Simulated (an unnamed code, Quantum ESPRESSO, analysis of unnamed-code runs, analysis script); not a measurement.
# AlN (P6_3mc):Al_N, transition levels from a 72-atom cell (Quantum ESPRESSO)

Aim: transition levels and formation energies of Al_N in AlN (P6_3mc), from a cell of 72 host atoms with 1 N taken out and 1 Al put in.

Method: Quantum ESPRESSO plane-wave DFT, PBEsol, GBRV 1.5 PBEsol potentials, in Quantum ESPRESSO 7.5.

### 1. Starting point

The cell holds 72 atoms: 37 Al and 35 N. Its edges and angles: a = 9.345 Å, b = 9.345 Å, c = 9.978 Å, α = 90.0°, β = 90.0°, γ = 120.0°. It derives from AlN (space group P6_3mc). Nearest the centre at fractional (0.556, 0.444, 0.440): Al35 at 0.00 Å, Al58 at 1.89 Å, Al26 at 1.89 Å, Al34 at 1.89 Å, Al33 at 1.90 Å, N64 at 3.08 Å, N60 at 3.08 Å, N32 at 3.08 Å.

Structure file:

```
CELL_PARAMETERS angstrom
9.34497 0.00000 0.00000
-4.67248 8.09298 0.00000
0.00000 0.00000 9.97783
ATOMIC_POSITIONS crystal
Al 0.22222 0.11111 0.24956
Al 0.11111 0.22222 0.49956
N 0.22222 0.11111 0.44044
N 0.11111 0.22222 0.19044
Al 0.22222 0.11111 0.74956
Al 0.11111 0.22222 0.99956
N 0.22222 0.11111 0.94044
N 0.11111 0.22222 0.69044
Al 0.22222 0.44444 0.24956
Al 0.11111 0.55556 0.49956
N 0.22222 0.44444 0.44044
N 0.11111 0.55556 0.19044
Al 0.22222 0.44444 0.74956
Al 0.11111 0.55556 0.99956
N 0.22222 0.44444 0.94044
N 0.11111 0.55556 0.69044
Al 0.22222 0.77778 0.24956
Al 0.11111 0.88889 0.49956
N 0.22222 0.77778 0.44044
N 0.11111 0.88889 0.19044
Al 0.22222 0.77778 0.74956
Al 0.11111 0.88889 0.99956
N 0.22222 0.77778 0.94044
N 0.11111 0.88889 0.69044
Al 0.55556 0.11111 0.24956
Al 0.44444 0.22222 0.49956
N 0.55556 0.11111 0.44044
N 0.44444 0.22222 0.19044
Al 0.55556 0.11111 0.74956
Al 0.44444 0.22222 0.99956
N 0.55556 0.11111 0.94044
N 0.44444 0.22222 0.69044
Al 0.55556 0.44444 0.24956
Al 0.44444 0.55556 0.49956
Al 0.55556 0.44444 0.44044
N 0.44444 0.55556 0.19044
Al 0.55556 0.44444 0.74956
Al 0.44444 0.55556 0.99956
N 0.55556 0.44444 0.94044
N 0.44444 0.55556 0.69044
Al 0.55556 0.77778 0.24956
Al 0.44444 0.88889 0.49956
N 0.55556 0.77778 0.44044
N 0.44444 0.88889 0.19044
Al 0.55556 0.77778 0.74956
Al 0.44444 0.88889 0.99956
N 0.55556 0.77778 0.94044
N 0.44444 0.88889 0.69044
Al 0.88889 0.11111 0.24956
Al 0.77778 0.22222 0.49956
N 0.88889 0.11111 0.44044
N 0.77778 0.22222 0.19044
Al 0.88889 0.11111 0.74956
Al 0.77778 0.22222 0.99956
N 0.88889 0.11111 0.94044
N 0.77778 0.22222 0.69044
Al 0.88889 0.44444 0.24956
Al 0.77778 0.55556 0.49956
N 0.88889 0.44444 0.44044
N 0.77778 0.55556 0.19044
Al 0.88889 0.44444 0.74956
Al 0.77778 0.55556 0.99956
N 0.88889 0.44444 0.94044
N 0.77778 0.55556 0.69044
Al 0.88889 0.77778 0.24956
Al 0.77778 0.88889 0.49956
N 0.88889 0.77778 0.44044
N 0.77778 0.88889 0.19044
Al 0.88889 0.77778 0.74956
Al 0.77778 0.88889 0.99956
N 0.88889 0.77778 0.94044
N 0.77778 0.88889 0.69044
```

Screening for the image-charge correction: ε∞ = (4.51, 4.51, 4.73) along x, y and z, ε0 = (8.19, 8.19, 9.69) along x, y and z, from a response run on this crystal (DFPT, PBEsol, ph.x of Quantum ESPRESSO) at that run's own cell.

The cell's shortest repeat is 9.3 Å.

### 2. Quantum ESPRESSO: the charge states

Each charge needs its own total energy at its own relaxed structure. Quantum ESPRESSO starts from the structures that the unnamed code relaxed in the same cell. A uniform background keeps charged cells neutral.

Method: Quantum ESPRESSO plane-wave DFT, PBEsol, GBRV 1.5 PBEsol potentials. One state in full; the table below says how the others differ.

pw.in reads:

```
&CONTROL
  calculation = 'relax'
  prefix = 'pwscf'
  outdir = './tmp'
  pseudo_dir = './pseudo'
  tprnfor = .true.
  disk_io = 'low'
  nstep = 70
  forc_conv_thr = 0.00078
  etot_conv_thr = 0.0001
/
&SYSTEM
  ibrav = 0
  nat = 72
  ntyp = 2
  ecutwfc = 40
  ecutrho = 324
  nbnd = 148
  occupations = 'fixed'
  tot_charge = -2
  nosym = .true.
/
&ELECTRONS
  conv_thr = 7d-08
  electron_maxstep = 100
  mixing_beta = 0.5
/
&IONS
  ion_dynamics = 'bfgs'
/
ATOMIC_SPECIES
Al    26.9815 al_pbesol_v1.uspp.F.UPF
N     14.0070 n_pbesol_v1.2.uspp.F.UPF
CELL_PARAMETERS angstrom
   9.3449669604   -0.0000000009    0.0000000000
  -4.6724836302    8.0929788684    0.0000000000
   0.0000000000    0.0000000000    9.9778324024
ATOMIC_POSITIONS crystal
Al     0.2268156552    0.1130716617    0.2523164724
Al     0.1154239875    0.2244310188    0.4999272071
N      0.2133949526    0.1012752569    0.4422856549
[... 7 atom lines left out ...]
N      0.2130761583    0.4463016390    0.4423440993
[... 14 atom lines left out ...]
Al     0.4297308342    0.1925517560    0.5118323126
N      0.5536407868    0.1006605089    0.4422292882
[... 5 atom lines left out ...]
Al     0.5558974444    0.4444023849    0.1795074516
Al     0.4297125360    0.5704717093    0.5115703196
Al     0.5550667546    0.4442292373    0.4144968612
[... 1 atom line left out ...]
Al     0.5555205746    0.4444283747    0.6708794408
[... 5 atom lines left out ...]
N      0.5539646807    0.7870071975    0.4420838503
[... 14 atom lines left out ...]
Al     0.8071198872    0.5702762847    0.5114205252
N      0.8992723223    0.4464246162    0.4420366928
[... 7 atom lines left out ...]
N      0.8987666835    0.7866635265    0.4421092718
[... 4 atom lines left out ...]
N      0.7781918973    0.8893935970    0.6912360504
K_POINTS crystal
1
0.25 0.25 0.25 1.0
```

pp_potential.in reads:

```
&INPUTPP
  prefix = 'pwscf'
  outdir = './tmp'
  filplot = 'potential.dat'
  plot_num = 11
/
&PLOT
  nfile = 1
  filepp(1) = 'potential.dat'
  iflag = 3
  output_format = 6
  fileout = 'potential.cube'
/
```

Run with:

```console
$ OMP_NUM_THREADS=1 mpirun -n 4 pw.x -in pw.in > pw.out
$ OMP_NUM_THREADS=1 mpirun -n 4 pp.x -in pp_potential.in > pp_potential.out
```

What it wrote:

```text
[shortened: banners, details of potentials and solvers, and blank lines are left out]
     bravais-lattice index     =            0
     lattice parameter (alat)  =      17.6594  a.u.
     unit-cell volume          =    5092.3586 (a.u.)^3
     number of atoms/cell      =           72
     number of atomic types    =            2
     number of electrons       =       288.00
     number of Kohn-Sham states=          148
     kinetic-energy cutoff     =      40.0000  Ry
     charge density cutoff     =     324.0000  Ry
     scf convergence threshold =      7.0E-08
     mixing beta               =       0.5000
     number of iterations used =            8  plain     mixing
     energy convergence thresh.=      1.0E-04
     force convergence thresh. =      7.8E-04
     Exchange-correlation= SLA  PW   PSX  PSC
                           (   1   4  10   8   0   0   0)
     nstep                     =           70
     crystal axes: (cart. coord. in units of alat)
               a(1) = (   1.000000  -0.000000   0.000000 )
               a(2) = (  -0.500000   0.866025   0.000000 )
               a(3) = (   0.000000   0.000000   1.067723 )
     PseudoPot. # 1 for Al read from file:
     al_pbesol_v1.uspp.F.UPF
     Pseudo is Ultrasoft + core correction, Zval =  3.0
[...]
PseudoPot. # 2 for N  read from file:
     n_pbesol_v1.2.uspp.F.UPF
     Pseudo is Ultrasoft + core correction, Zval =  5.0
     atomic species   valence    mass     pseudopotential
     Al                3.00    26.98150     Al( 1.00)
     N                 5.00    14.00700     N ( 1.00)
     No symmetry found
     site n.     atom                  positions (alat units)
[...]
k = 0.2500 0.4330 0.2341 ( 21770 PWs)   bands (ev):
    -7.9850  -7.7019  -7.5544  -7.4840  -7.2430  -7.0719  -6.8003  -6.7613
[...]
highest occupied, lowest unoccupied level (ev):     9.8665   11.9267
!    total energy              =    -955.31549766 Ry
     estimated scf accuracy    <       0.00000002 Ry
[...]
convergence has been achieved in  11 iterations
     Forces acting on atoms (cartesian axes, Ry/au):
     atom    1 type  1   force =    -0.00002268    0.00004585    0.00026672
[...]
Total force =     0.005408     Total SCF correction =     0.000155
[...]
number of scf cycles    =   1
     number of bfgs steps    =   0
     energy             new  =    -955.3154976610 Ry
     new trust radius        =       0.0027216561 bohr
[...]
ATOMIC_POSITIONS (crystal)
Al               0.2268158700        0.1130746600        0.2523306181
[...]
Self-consistent Calculation
[...]
k = 0.2500 0.4330 0.2341 ( 21770 PWs)   bands (ev):
    -7.9845  -7.7018  -7.5521  -7.4837  -7.2434  -7.0700  -6.7998  -6.7604
[...]
highest occupied, lowest unoccupied level (ev):     9.8615   11.9275
!    total energy              =    -955.31553900 Ry
[...]
convergence has been achieved in   7 iterations
     Forces acting on atoms (cartesian axes, Ry/au):
     atom    1 type  1   force =    -0.00003854   -0.00001428   -0.00002854
[...]
Total force =     0.001511     Total SCF correction =     0.000007
[...]
bfgs converged in   4 scf cycles and   3 bfgs steps
[...]
End of BFGS Geometry Optimization
     Final energy             =    -955.3155390020 Ry
[...]
ATOMIC_POSITIONS (crystal)
Al               0.2268093564        0.1130772368        0.2523517408
[...]
JOB DONE.
```

Elapsed: 2.9 min, on 4 MPI ranks of Arm Neoverse V1, shared host; peak memory 1.8 GiB; 12 min of CPU time.

The runs, on 4 MPI ranks of Arm Neoverse V1, shared host:

| charge | moment held (μB) | k-points | occupations | outcome | force calls | largest force component (eV/Å) | time |
| --- | --- | --- | --- | --- | --- | --- | --- |
| −2 | no spin | one point at (¼, ¼, ¼) | fixed | converged | 4 | 0.014 | 2.9 min |
| +2 | no spin | one point at (¼, ¼, ¼) | 0.01 eV wide | converged | 2 | 0.019 | 98 s |
| 0 | no spin | one point at (¼, ¼, ¼) | 0.01 eV wide | converged | 3 | 0.015 | 2.3 min |
| −1 | 1 | one point at (¼, ¼, ¼) | fixed | converged | 7 | 0.015 | 8.6 min |
| +1 | 1 | one point at (¼, ¼, ¼) | fixed | converged | 2 | 0.018 | 3.3 min |

### 3. Corrections and levels

A charged cell interacts with its periodic copies and the background. The energy of a point charge, screened by the host's static dielectric constant, removes the leading part. The potential at far atoms (Gaussian weight of 0.7 Å), less the host's and less the model's, gives a shift, which enters times the charge.

The host is the defect-free supercell at the same k-points; band edges come from the unit cell, dense mesh. Chemical potentials: Al (fcc) and N (N2 molecule), in the same program.

Quantum ESPRESSO, by state, in eV:

| charge | moment (μB) | energy over the host, electrons at the valence top | point-charge term | shift at far sites | its spread | correction |
| --- | --- | --- | --- | --- | --- | --- |
| −2 | 0 | 200.126 | 1.044 | 0.064 | 0.151 | 0.915 |
| +2 | 0 | 188.424 | 1.044 | -0.146 | 0.204 | 0.751 |
| 0 | 0 | 194.231 | 0.000 | -0.043 | 0.168 | 0.000 |
| −1 | 1 | 197.163 | 0.261 | 0.042 | 0.154 | 0.219 |
| +1 | 1 | 191.338 | 0.261 | -0.102 | 0.208 | 0.159 |

Potentials at atomic sites for charge −2, some of the atoms:

| atom | distance from the model charge, at the starting site (Å) | potential less the host's (eV) | point-charge model (eV) |
| --- | --- | --- | --- |
| Al58 | 2.154 | 0.435 | 0.517 |
| N3 | 3.202 | -0.078 | 0.081 |
| N11 | 3.209 | -0.081 | 0.080 |
| N28 | 3.289 | 0.293 | 0.078 |
| Al66 | 3.613 | 0.052 | -0.007 |
| Al57 | 3.616 | 0.124 | -0.012 |
| N72 | 4.385 | -0.186 | -0.128 |
| Al69 | 4.434 | -0.217 | -0.134 |
| Al18 | 4.801 | -0.175 | -0.094 |
| N12 | 5.354 | 0.075 | -0.170 |
| N24 | 5.384 | -0.241 | -0.173 |
| Al70 | 5.652 | -0.163 | -0.222 |
| N7 | 5.902 | -0.249 | -0.210 |
| Al21 | 6.235 | -0.221 | -0.221 |
| N55 | 7.330 | -0.134 | -0.260 |

Levels between the charges obtained, the lowest state of each, in eV from the valence top:

| level | corrected | uncorrected |
| --- | --- | --- |
| (+2/+1) | 2.322 | 2.914 |
| (+1/0) | 2.733 | 2.892 |
| (0/−1) | 3.151 | 2.932 |
| (−1/−2) | 3.659 | 2.963 |

Limit set by the element alone; other compounds of these elements are not counted. Chemical potentials from the elements' reference states: Al 0.00 eV, N -2.98 eV. Formation energies (Al-rich), with the Fermi level at the valence top and at the conduction bottom (gap 4.08 eV):

| charge | at valence top (eV) | at conduction bottom (eV) | correction included (eV) |
| --- | --- | --- | --- |
| +2 | 3.57 | 11.72 | 0.75 |
| +1 | 5.89 | 9.97 | 0.16 |
| 0 | 8.63 | 8.63 | 0.00 |
| −1 | 11.78 | 7.70 | 0.22 |
| −2 | 15.44 | 7.29 | 0.91 |

(Fermi level (eV), lowest formation energy (eV)): (0.00, 3.57), (0.37, 4.31), (0.74, 5.05), (1.11, 5.79), (1.48, 6.53), (1.85, 7.27), (2.22, 8.02), (2.59, 8.49), (2.96, 8.63), (3.33, 8.44), (3.71, 8.03), (4.08, 7.29)

Limit set by the element alone; other compounds of these elements are not counted. Chemical potentials from the elements' reference states: N 0.00 eV, Al -2.98 eV. Formation energy by charge state (N-rich; gap 4.08 eV):

| charge | at valence top (eV) | at conduction bottom (eV) | correction included (eV) |
| --- | --- | --- | --- |
| +2 | 9.54 | 17.69 | 0.75 |
| +1 | 11.86 | 15.93 | 0.16 |
| 0 | 14.59 | 14.59 | 0.00 |
| −1 | 17.74 | 13.67 | 0.22 |
| −2 | 21.40 | 13.25 | 0.91 |

```
Fermi level (eV)  lowest formation energy (eV)
            0.00                          9.54
            0.37                         10.28
            0.74                         11.02
            1.11                         11.76
            1.48                         12.50
            1.85                         13.24
            2.22                         13.99
            2.59                         14.45
            2.96                         14.59
            3.33                         14.41
            3.71                         13.99
            4.08                         13.25
```

### 4. Summary of results

| Quantity | Value |
| --- | --- |
| gap of the host | 4.08 eV |
| level (plus 2/plus 1) | 2.32 eV above the valence top |
| level (plus 1/0) | 2.73 eV above the valence top |
| level (0/minus 1) | 3.15 eV above the valence top |
| level (minus 1/minus 2) | 3.66 eV above the valence top |
| formation energy at charge plus 2, Fermi level at the valence top, the exchanged atoms from their elements | 6.55 eV |
| formation energy at charge plus 1, Fermi level at the valence top, the exchanged atoms from their elements | 8.88 eV |
| formation energy at charge 0, Fermi level at the valence top, the exchanged atoms from their elements | 11.61 eV |
| formation energy at charge minus 1, Fermi level at the valence top, the exchanged atoms from their elements | 14.76 eV |
| formation energy at charge minus 2, Fermi level at the valence top, the exchanged atoms from their elements | 18.42 eV |

What this shows: With Quantum ESPRESSO, Al_N has (+2/+1) at 2.32, (+1/0) at 2.73, (0/−1) at 3.15 and (−1/−2) at 3.66 eV above the valence top, in a gap of 4.08 eV (charges −2 to +2 were run). The largest correction, 0.915 eV at charge −2, is 1.044 eV from the point charge and -0.129 eV from the shift. At this k-point the host supercell misses the unit cell's energy on a dense mesh by 0.016 eV an atom, so the levels may move on a mesh. The largest move off an ideal site is 0.7 Å at charge −1 and 1.0 Å at +2; each charge was relaxed from one start, so a lower structure may have been missed. At some charges Al35 ends up to 1.0 Å off the site that it was put on. The potential shift scatters over the far sites; times the charge that is up to 0.41 eV, a measure of how far the corrections hold. The elemental reference is the N2 molecule, taken at 0 K, with no correction of the binding and no zero-point energy. Keep in mind: one k-point off the zone centre stands for the whole zone; the host was not tested for a distortion of lower energy; PBEsol makes the gap too small and tends to spread out bound carriers.

[Logs are printed without paths, hosts, clocks, repeated set-up lines and the standing remarks that a program may print on its own settings, such as how far it seeks lower states.]

[Hosts, paths, dates, database ids (printed as entryN), source tags and the programs' standing remarks are cut or masked in the printed files.]

[Where a table of states has a column of steps, it counts the stored structures, which are thinned; the runs took as many ionic steps or more.]

[For some hosts the program warned that the k-mesh of the response run may be too coarse for force constants and the static dielectric constant; such warnings are not shown here.]
